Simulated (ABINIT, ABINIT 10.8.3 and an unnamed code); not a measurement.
## SiC (Moissanite): one GW calculation in two programs

Aim: repeat a many-body step on SiC (Moissanite) in a second program.

Calculated with ABINIT 10.8.3 and the unnamed code; PBE and many-body steps on it, plane waves.

## (1) Set-up

The structure is hexagonal, space group P6_3mc (No. 186). The conventional cell has a = 3.081 Å, b = 3.081 Å, c = 15.125 Å, α = 90.00°, β = 90.00°, γ = 120.00°. Si has 4 C at 1.88 to 1.90 Å nearest. Si has 4 C at 1.89 Å nearest. C has 4 Si at 1.88 to 1.89 Å nearest. C has 4 Si at 1.89 Å nearest. C has 4 Si at 1.89 to 1.90 Å nearest. Farther neighbours are not listed.

The cell and positions come from the Crystallography Open Database and are kept as given unless a step says otherwise.

## (2) Empty states on the mesh, 6×6×1 mesh, 653 bands

This step: ABINIT 10.8.3; DFT, PBE, plane waves, norm-conserving pseudopotentials.

The sums over transitions need many empty states on a uniform mesh; this step solves for them.

Contents of run.abi:

```
acell 3*1.0 Angstrom
rprim 
  3.081000000023 -0.000000000005 0.000000000000
  -1.540500000007 2.668224269083 0.000000000000
  0.000000000000 0.000000000000 15.124800000000
ntypat 2
znucl 14 6
natom 12
typat 1 1 1 1 1 1 2 2 2 2 2 2
xred 
  0.000000000000 0.000000000000 0.000000000000
  0.000000000000 0.000000000000 0.500000000000
  0.333333333333 0.666666666667 0.166400000000
  0.666666666667 0.333333333333 0.666400000000
  0.666666666667 0.333333333333 0.332900000000
  0.333333333333 0.666666666667 0.832900000000
  0.333333333333 0.666666666667 0.041200000000
  0.666666666667 0.333333333333 0.541200000000
  0.666666666667 0.333333333333 0.208000000000
  0.333333333333 0.666666666667 0.708000000000
  0.000000000000 0.000000000000 0.374600000000
  0.000000000000 0.000000000000 0.874600000000
pp_dirpath "pseudos"
pseudos "Si.upf, C.upf"
ecut 37
ngkpt 6 6 1
nshiftk 1
shiftk 0 0 0
kptopt 1
chksymbreak 0
iscf -2
irdden 1
istwfk *1
nband 653
nbdbuf 58
tolwfr 1e-09
nstep 60
prtvol 0
indata_prefix "in"
outdata_prefix "out"
tmpdata_prefix "tmp"
```

Launch:

```
> OMP_NUM_THREADS=1 mpirun -n 8 abinit run.abi > log
```

Numbers of over 12 decimals in the logs are rounded to 6 here.

The log of the run:

```text
.Version 10.8.3 of ABINIT. v10.8.2 released Aug 2026.

 Symmetries : space group P6_3 m c (#186); Bravais hP (primitive hexag.)
[... echo of the input left out ...]
== DATASET  1 ==================================================================
-   mpi_nproc: 8, omp_nthreads: 1 (-1 if OMP is not activated)
-    --> not optimal distribution: autoparal keyword recommended in input file <--

--- !DatasetInfo
iteration_state: {dtset: 1, }
dimensions: {natom: 12, nkpt: 7, mband: 653, nsppol: 1, nspinor: 1, nspden: 1, mpw: 9084, }
cutoff_energies: {ecut:  37.0, pawecutdg:  -1.0, }
[...]
5.76939    5.76939    5.77854    5.77854    5.82514    5.82712    5.82713    5.84845
   5.84847    5.85852    5.86101    5.88418    5.88475    5.90784    5.91004    5.91216
   5.91672    5.94570    5.95642    5.96160    5.96568
 prteigrs : prtvol=0 or 1, do not print more k-points.

== END DATASET(S) ==============================================================
================================================================================

 -outvars: echo values of variables after computation  --------
            nband         653
             nkpt           7
          spgroup         186
 [... the other variables as echoed above ...]

 Calculation completed.
```

Elapsed: 9 min, on 8 MPI ranks of Arm Neoverse V2, shared host; peak memory 1.7 GiB; 72 min of CPU time.

Numbers from this step:

- gap: 2.017 eV
- k of the valence top: 0, 0, 0
- k of the conduction bottom: 0.5, 0, 0
- least direct gap: 3.123 eV
- k points computed: 7
- lowest point of the top converged band, above the valence top: 144.1210 eV

On this mesh the gap is 2.017 eV.

The density comes from a self-consistent run that is not shown.

## (3) Screening, 6×6×1 mesh, 257 bands, screening to 141.5 eV

The RPA dielectric matrix is built and inverted for each q.

This step: RPA screening on PBE, plane waves, norm-conserving pseudopotentials.

Changes to run.abi since step 2:

```diff
@@ -30,10 +30,11 @@
 chksymbreak 0
-iscf -2
-irdden 1
 istwfk *1
-nband 653
-nbdbuf 58
-tolwfr 1e-09
-nstep 60
-prtvol 0
+occopt 1
+irdwfk 1
+optdriver 3
+nband 257
+ecuteps 5.2
+inclvkb 2
+awtr 1
+symchi 1
 indata_prefix "in"
```

The log of the run:

```text
.Version 10.8.3 of ABINIT. v10.8.2 released Aug 2026.

 Symmetries : space group P6_3 m c (#186); Bravais hP (primitive hexag.)
[... echo of the input left out ...]
== DATASET  1 ==================================================================
-   mpi_nproc: 8, omp_nthreads: 1 (-1 if OMP is not activated)

--- !DatasetInfo
iteration_state: {dtset: 1, }
dimensions: {natom: 12, nkpt: 7, mband: 257, nsppol: 1, nspinor: 1, nspden: 1, mpw: 9084, }
cutoff_energies: {ecut:  37.0, pawecutdg:  -1.0, }
electrons: {nelect:   4.80000000E+01, charge:   0.00000000E+00, occopt:   1.00000000E+00, tsmear:   1.00000000E-02, }

 SCREENING: Calculation of the susceptibility and dielectric matrices

 Based on a program developped by R.W. Godby, V. Olevano, G. Onida, and L. Reining.
 Incorporated in ABINIT by V. Olevano, G.-M. Rignanese, and M. Torrent.
.Using double precision arithmetic ; gwpc =  8

[... cell and pseudopotentials left out ...]
--------------------------------------------------------------------------------

 ==== K-mesh for the wavefunctions ====
 Number of points in the irreducible wedge :     7
[... list of points left out ...]
 Together with 12 symmetry operations and time-reversal symmetry
 yields    36 points in the full Brillouin Zone.

 ==== Q-mesh for the screening function ====
 Number of points in the irreducible wedge :     7
[... list of points left out ...]
 Together with 12 symmetry operations and time-reversal symmetry
 yields    36 points in the full Brillouin Zone.

 setmesh: FFT mesh size selected  =    20x   20x  108
          total number of points  =        43200

 vcoul_init : cutoff-mode = AUXILIARY_FUNCTION
 q-points for optical limit:   1
     1)      0.000010    0.000020    0.000030

- screening: taking advantage of time-reversal symmetry
- Maximum band index for partially occupied states nbvw = 24
- Remaining bands to be divided among processors   nbcw = 233
- Number of bands treated by each node ~29

 Number of electrons calculated from density =   48.0000; Expected =   48.0000
 average of density, n =  0.057206
 r_s =    1.6100
 omega_plasma =   23.0715 [eV]

 calculating chi0 at frequencies [eV] :
  1    0.000000E+00    0.000000E+00
  2    0.000000E+00    2.307151E+01

--------------------------------------------------------------------------------
  q-point number  1        q = ( 0.000000, 0.000000, 0.000000) [r.l.u.]
--------------------------------------------------------------------------------
[... chi0 elements left out ...]
 For q-point:  0.000010 0.000020 0.000030
  dielectric constant =   6.9781
  dielectric constant without local fields =   7.6263

  Average fulfillment of the sum rule on Im[epsilon] for q-point    1 :     88.33  [%]
[... wings left out ...]
  q-point number  2        q = ( 0.166667, 0.000000, 0.000000) [r.l.u.]
--------------------------------------------------------------------------------
[... chi0 elements left out ...]
  Average fulfillment of the sum rule on Im[epsilon] for q-point    2 :     88.44  [%]

 [... 5 further q-points ...]
```

The job ended after 2.8 min (8 MPI ranks; peak memory 4 GiB; 22 min of CPU time).

Numbers from this step:

* ε∞ with local fields, on this mesh, along the program's q direction: 6.978
* the same without local fields: 7.626
* plasma frequency: 23.07 eV
* plane waves in the screening matrix: 431

Local fields lower ε∞ by 8 %. On a Γ-centred mesh this coarse the value itself is usually too large, while a short band sum pulls it down.

## (4) ABINIT, norm-conserving, Godby-Needs plasmon pole

The self-energy is evaluated for the states that the input lists, and the levels follow from it, in one-shot runs by the linearised quasiparticle equation.

This step: G0W0 on PBE, plane waves, norm-conserving pseudopotentials.

Changes to run.abi since step 3:

```diff
@@ -33,8 +33,17 @@
 irdwfk 1
-optdriver 3
+optdriver 4
 nband 257
+gwcalctyp 0
+ecutsigx 37
+symsigma 1
+nkptgw 2
+kptgw 
+  0.0000000000 0.0000000000 0.0000000000
+  0.5000000000 0.0000000000 0.0000000000
+bdgw 
+  23 26
+  23 26
 ecuteps 5.2
-inclvkb 2
-awtr 1
-symchi 1
+irdscr 1
+ppmodel 1
 indata_prefix "in"
```

The log of the run:

```text
.Version 10.8.3 of ABINIT. v10.8.2 released Aug 2026.

 Symmetries : space group P6_3 m c (#186); Bravais hP (primitive hexag.)
[... echo of the input left out ...]
== DATASET  1 ==================================================================
-   mpi_nproc: 8, omp_nthreads: 1 (-1 if OMP is not activated)

--- !DatasetInfo
iteration_state: {dtset: 1, }
dimensions: {natom: 12, nkpt: 7, mband: 257, nsppol: 1, nspinor: 1, nspden: 1, mpw: 9084, }
cutoff_energies: {ecut:  37.0, pawecutdg:  -1.0, }
electrons: {nelect:   4.80000000E+01, charge:   0.00000000E+00, occopt:   1.00000000E+00, tsmear:   1.00000000E-02, }

 SIGMA: Calculation of the GW corrections

 Based on a program developped by R.W. Godby, V. Olevano, G. Onida, and L. Reining.
 Incorporated in ABINIT by V. Olevano, G.-M. Rignanese, and M. Torrent.
.Using double precision arithmetic ; gwpc =  8

[... cell and pseudopotentials left out ...]
--------------------------------------------------------------------------------

 ==== K-mesh for the wavefunctions ====
 Number of points in the irreducible wedge :     7
[... list of points left out ...]
 Together with 12 symmetry operations and time-reversal symmetry
 yields    36 points in the full Brillouin Zone.

 ==== Q-mesh for screening function ====
 Number of points in the irreducible wedge :     7
[... list of points left out ...]
 Together with 12 symmetry operations and time-reversal symmetry
 yields    36 points in the full Brillouin Zone.

 vcoul_init : cutoff-mode = AUXILIARY_FUNCTION
 q-points for optical limit:   1
     1)      0.000010    0.000020    0.000030
 setmesh: FFT mesh size selected  =    27x   27x  160
          total number of points  =       116640

 Number of electrons calculated from density =   48.0000; Expected =   48.0000
 average of density, n =  0.057206
 r_s =    1.6100
 omega_plasma =   23.0715 [eV]

 === KS Band Gaps ===
  >>>> For spin  1
   Minimum direct gap =   3.1231 [eV], located at k-point      :   0.5000  0.0000  0.0000
   Fundamental gap    =   2.0167 [eV], Top of valence bands at :   0.0000  0.0000  0.0000
                                       Bottom of conduction at :   0.5000  0.0000  0.0000
 SIGMA fundamental parameters:
 PLASMON POLE MODEL  1
 number of plane-waves for SigmaX                 8941
 number of plane-waves for SigmaC and W            431
 number of plane-waves for wavefunctions          8941
 number of bands                                   257
 number of independent spin polarizations            1
 number of spinorial components                      1
 number of k-points in IBZ                           7
 number of q-points in IBZ                           7
 number of symmetry operations                      12
 number of k-points in BZ                           36
 number of q-points in BZ                           36
 number of frequencies for dSigma/dE                 9
 frequency step for dSigma/dE [eV]                0.25
 number of omega for Sigma on real axis              0
 max omega for Sigma on real axis  [eV]           0.00
 zcut for avoiding poles [eV]                     0.10

 EPSILON^-1 parameters (SCR file):
 dimension of the eps^-1 matrix on file            431
 dimension of the eps^-1 matrix used               431
 number of plane-waves for wavefunctions          8941
 number of bands                                   257
 number of q-points in IBZ                           7
 number of frequencies                               2
 number of real frequencies                          1
 number of imag frequencies                          1

 matrix elements of self-energy operator (all in [eV])

 Perturbative Calculation

--- !SelfEnergy_ee
iteration_state: {dtset: 1, }
kpoint     : [   0.000,    0.000,    0.000, ]
spin       : 1
KS_gap     :    5.164
QP_gap     :    5.997
Delta_QP_KS:    0.833
data: !SigmaeeData |
     Band     E0 <VxcDFT>   SigX SigC(E0)      Z dSigC/dE  Sig(E)    E-E0       E
       23   6.871 -14.954 -17.604   2.282   0.794  -0.259 -15.247  -0.293   6.579
       24   6.871 -14.954 -17.604   2.282   0.794  -0.259 -15.247  -0.293   6.579
       25  12.036 -12.147  -6.933  -4.544   0.807  -0.240 -11.607   0.540  12.576
       26  12.207 -12.097  -6.845  -4.591   0.806  -0.241 -11.564   0.533  12.740

--- !SelfEnergy_ee
iteration_state: {dtset: 1, }
kpoint     : [   0.500,    0.000,    0.000, ]
spin       : 1
KS_gap     :    3.123
QP_gap     :    3.910
Delta_QP_KS:    0.787
data: !SigmaeeData |
     Band     E0 <VxcDFT>   SigX SigC(E0)      Z dSigC/dE  Sig(E)    E-E0       E
       23   5.209 -13.906 -16.983   2.457   0.792  -0.263 -14.397  -0.491   4.718
       24   5.765 -14.499 -17.613   2.550   0.791  -0.264 -14.946  -0.446   5.318
       25   8.888 -10.928  -6.753  -3.760   0.818  -0.223 -10.588   0.340   9.228
       26   9.078 -10.777  -6.493  -3.872   0.819  -0.222 -10.439   0.338   9.416

== END DATASET(S) ==============================================================
================================================================================

 -outvars: echo values of variables after computation  --------
           etotal      0.0000000000E+00
            nband         257
             nkpt           7
          spgroup         186
 [... the other variables as echoed above ...]

 Calculation completed.
```

The job ended after 25 s (8 MPI ranks; peak memory 2.9 GiB).

Numbers from this step:

```yaml
g0w0_gap_on_the_points_computed: 2.649 eV
starting_gap_on_the_mesh: 2.017 eV
k_of_the_valence_top: 0, 0, 0
k_of_the_conduction_bottom: 0.5, 0, 0
z_at_the_valence_top: 0.794
z_at_the_conduction_bottom: 0.818
least_direct_g0w0_gap_on_the_computed_points: 3.91 eV
```

The gap on the mesh goes from 2.02 eV to 2.65 eV, a correction of +0.63 eV.

## (5) Screening, 6×6×1 mesh, 257 bands, screening to 141.5 eV

This step: RPA screening on PBE, plane waves, norm-conserving pseudopotentials.

Changes to run.abi since step 4:

```diff
@@ -33,17 +33,14 @@
 irdwfk 1
-optdriver 4
+optdriver 3
 nband 257
-gwcalctyp 0
-ecutsigx 37
-symsigma 1
-nkptgw 2
-kptgw 
-  0.0000000000 0.0000000000 0.0000000000
-  0.5000000000 0.0000000000 0.0000000000
-bdgw 
-  23 26
-  23 26
 ecuteps 5.2
-irdscr 1
-ppmodel 1
+inclvkb 2
+awtr 1
+symchi 1
+gwcalctyp 2
+nfreqre 16
+freqremax 40 eV
+nfreqim 8
+spmeth 1
+nomegasf 120
 indata_prefix "in"
```

The log of the run:

```text
.Version 10.8.3 of ABINIT. v10.8.2 released Aug 2026.

 Symmetries : space group P6_3 m c (#186); Bravais hP (primitive hexag.)
[... echo of the input left out ...]
== DATASET  1 ==================================================================
-   mpi_nproc: 8, omp_nthreads: 1 (-1 if OMP is not activated)

--- !DatasetInfo
iteration_state: {dtset: 1, }
dimensions: {natom: 12, nkpt: 7, mband: 257, nsppol: 1, nspinor: 1, nspden: 1, mpw: 9084, }
cutoff_energies: {ecut:  37.0, pawecutdg:  -1.0, }
electrons: {nelect:   4.80000000E+01, charge:   0.00000000E+00, occopt:   1.00000000E+00, tsmear:   1.00000000E-02, }

 SCREENING: Calculation of the susceptibility and dielectric matrices

 Based on a program developped by R.W. Godby, V. Olevano, G. Onida, and L. Reining.
 Incorporated in ABINIT by V. Olevano, G.-M. Rignanese, and M. Torrent.
.Using double precision arithmetic ; gwpc =  8

[... cell and pseudopotentials left out ...]
--------------------------------------------------------------------------------

 ==== K-mesh for the wavefunctions ====
 Number of points in the irreducible wedge :     7
[... list of points left out ...]
 Together with 12 symmetry operations and time-reversal symmetry
 yields    36 points in the full Brillouin Zone.

 ==== Q-mesh for the screening function ====
 Number of points in the irreducible wedge :     7
[... list of points left out ...]
 Together with 12 symmetry operations and time-reversal symmetry
 yields    36 points in the full Brillouin Zone.

 setmesh: FFT mesh size selected  =    20x   20x  108
          total number of points  =        43200

 vcoul_init : cutoff-mode = AUXILIARY_FUNCTION
 q-points for optical limit:   1
     1)      0.000010    0.000020    0.000030

- screening: taking advantage of time-reversal symmetry
- Maximum band index for partially occupied states nbvw = 24
- Remaining bands to be divided among processors   nbcw = 233
- Number of bands treated by each node ~29

 Number of electrons calculated from density =   48.0000; Expected =   48.0000
 average of density, n =  0.057206
 r_s =    1.6100
 omega_plasma =   23.0715 [eV]

 calculating chi0 at frequencies [eV] :
  1    0.000000E+00    0.000000E+00
  2    2.666667E+00    0.000000E+00
  3    5.333333E+00    0.000000E+00
[...]
23    0.000000E+00    5.875913E+01
 24    0.000000E+00    8.273349E+01

--------------------------------------------------------------------------------
  q-point number  1        q = ( 0.000000, 0.000000, 0.000000) [r.l.u.]
--------------------------------------------------------------------------------
[... chi0 elements left out ...]
  [... further frequencies ...]

 No. of calculated frequencies >  15, stop printing
 For q-point:  0.000010 0.000020 0.000030
  dielectric constant =   6.9996
  dielectric constant without local fields =   7.6510

  Average fulfillment of the sum rule on Im[epsilon] for q-point    1 :     88.33  [%]
[... wings left out ...]
  q-point number  2        q = ( 0.166667, 0.000000, 0.000000) [r.l.u.]
--------------------------------------------------------------------------------
[... chi0 elements left out ...]
  [... further frequencies ...]

 No. of calculated frequencies >  15, stop printing
  Average fulfillment of the sum rule on Im[epsilon] for q-point    2 :     88.44  [%]

 [... 5 further q-points ...]
```

It took 4.4 min on 8 MPI ranks; peak memory 5.2 GiB; 35 min of CPU time.

This step gave:

* ε∞ with local fields, on this mesh, along the program's q direction: 7.000
* the same without local fields: 7.651
* plasma frequency: 23.07 eV
* plane waves in the screening matrix: 431

(Continued in part 2 of 2.)

[Paths, hosts, dates, memory and timing lines, banners, echoed tables and standing remarks are left out of the program output.]

[Logs are printed without paths, hosts, clocks, repeated set-up lines and the standing remarks that a program may print on its own settings, such as how far it seeks lower states.]

[Runs of the session that timed out or met a known fault of the program may be left out.]

[Hosts, paths, dates, database ids (printed as entryN), source tags and the programs' standing remarks are cut or masked in the printed files.]

[G0W0 gaps are taken among the corrected bands and points alone; a level outside them can change the order at an edge.]

[Where the unnamed code stands beside ABINIT at settings called matched, ABINIT's density can come from a denser mesh and the files from another edition; pairs whose starting gaps differed by over 0.03 eV were left out, so agreement reads better than it is.]
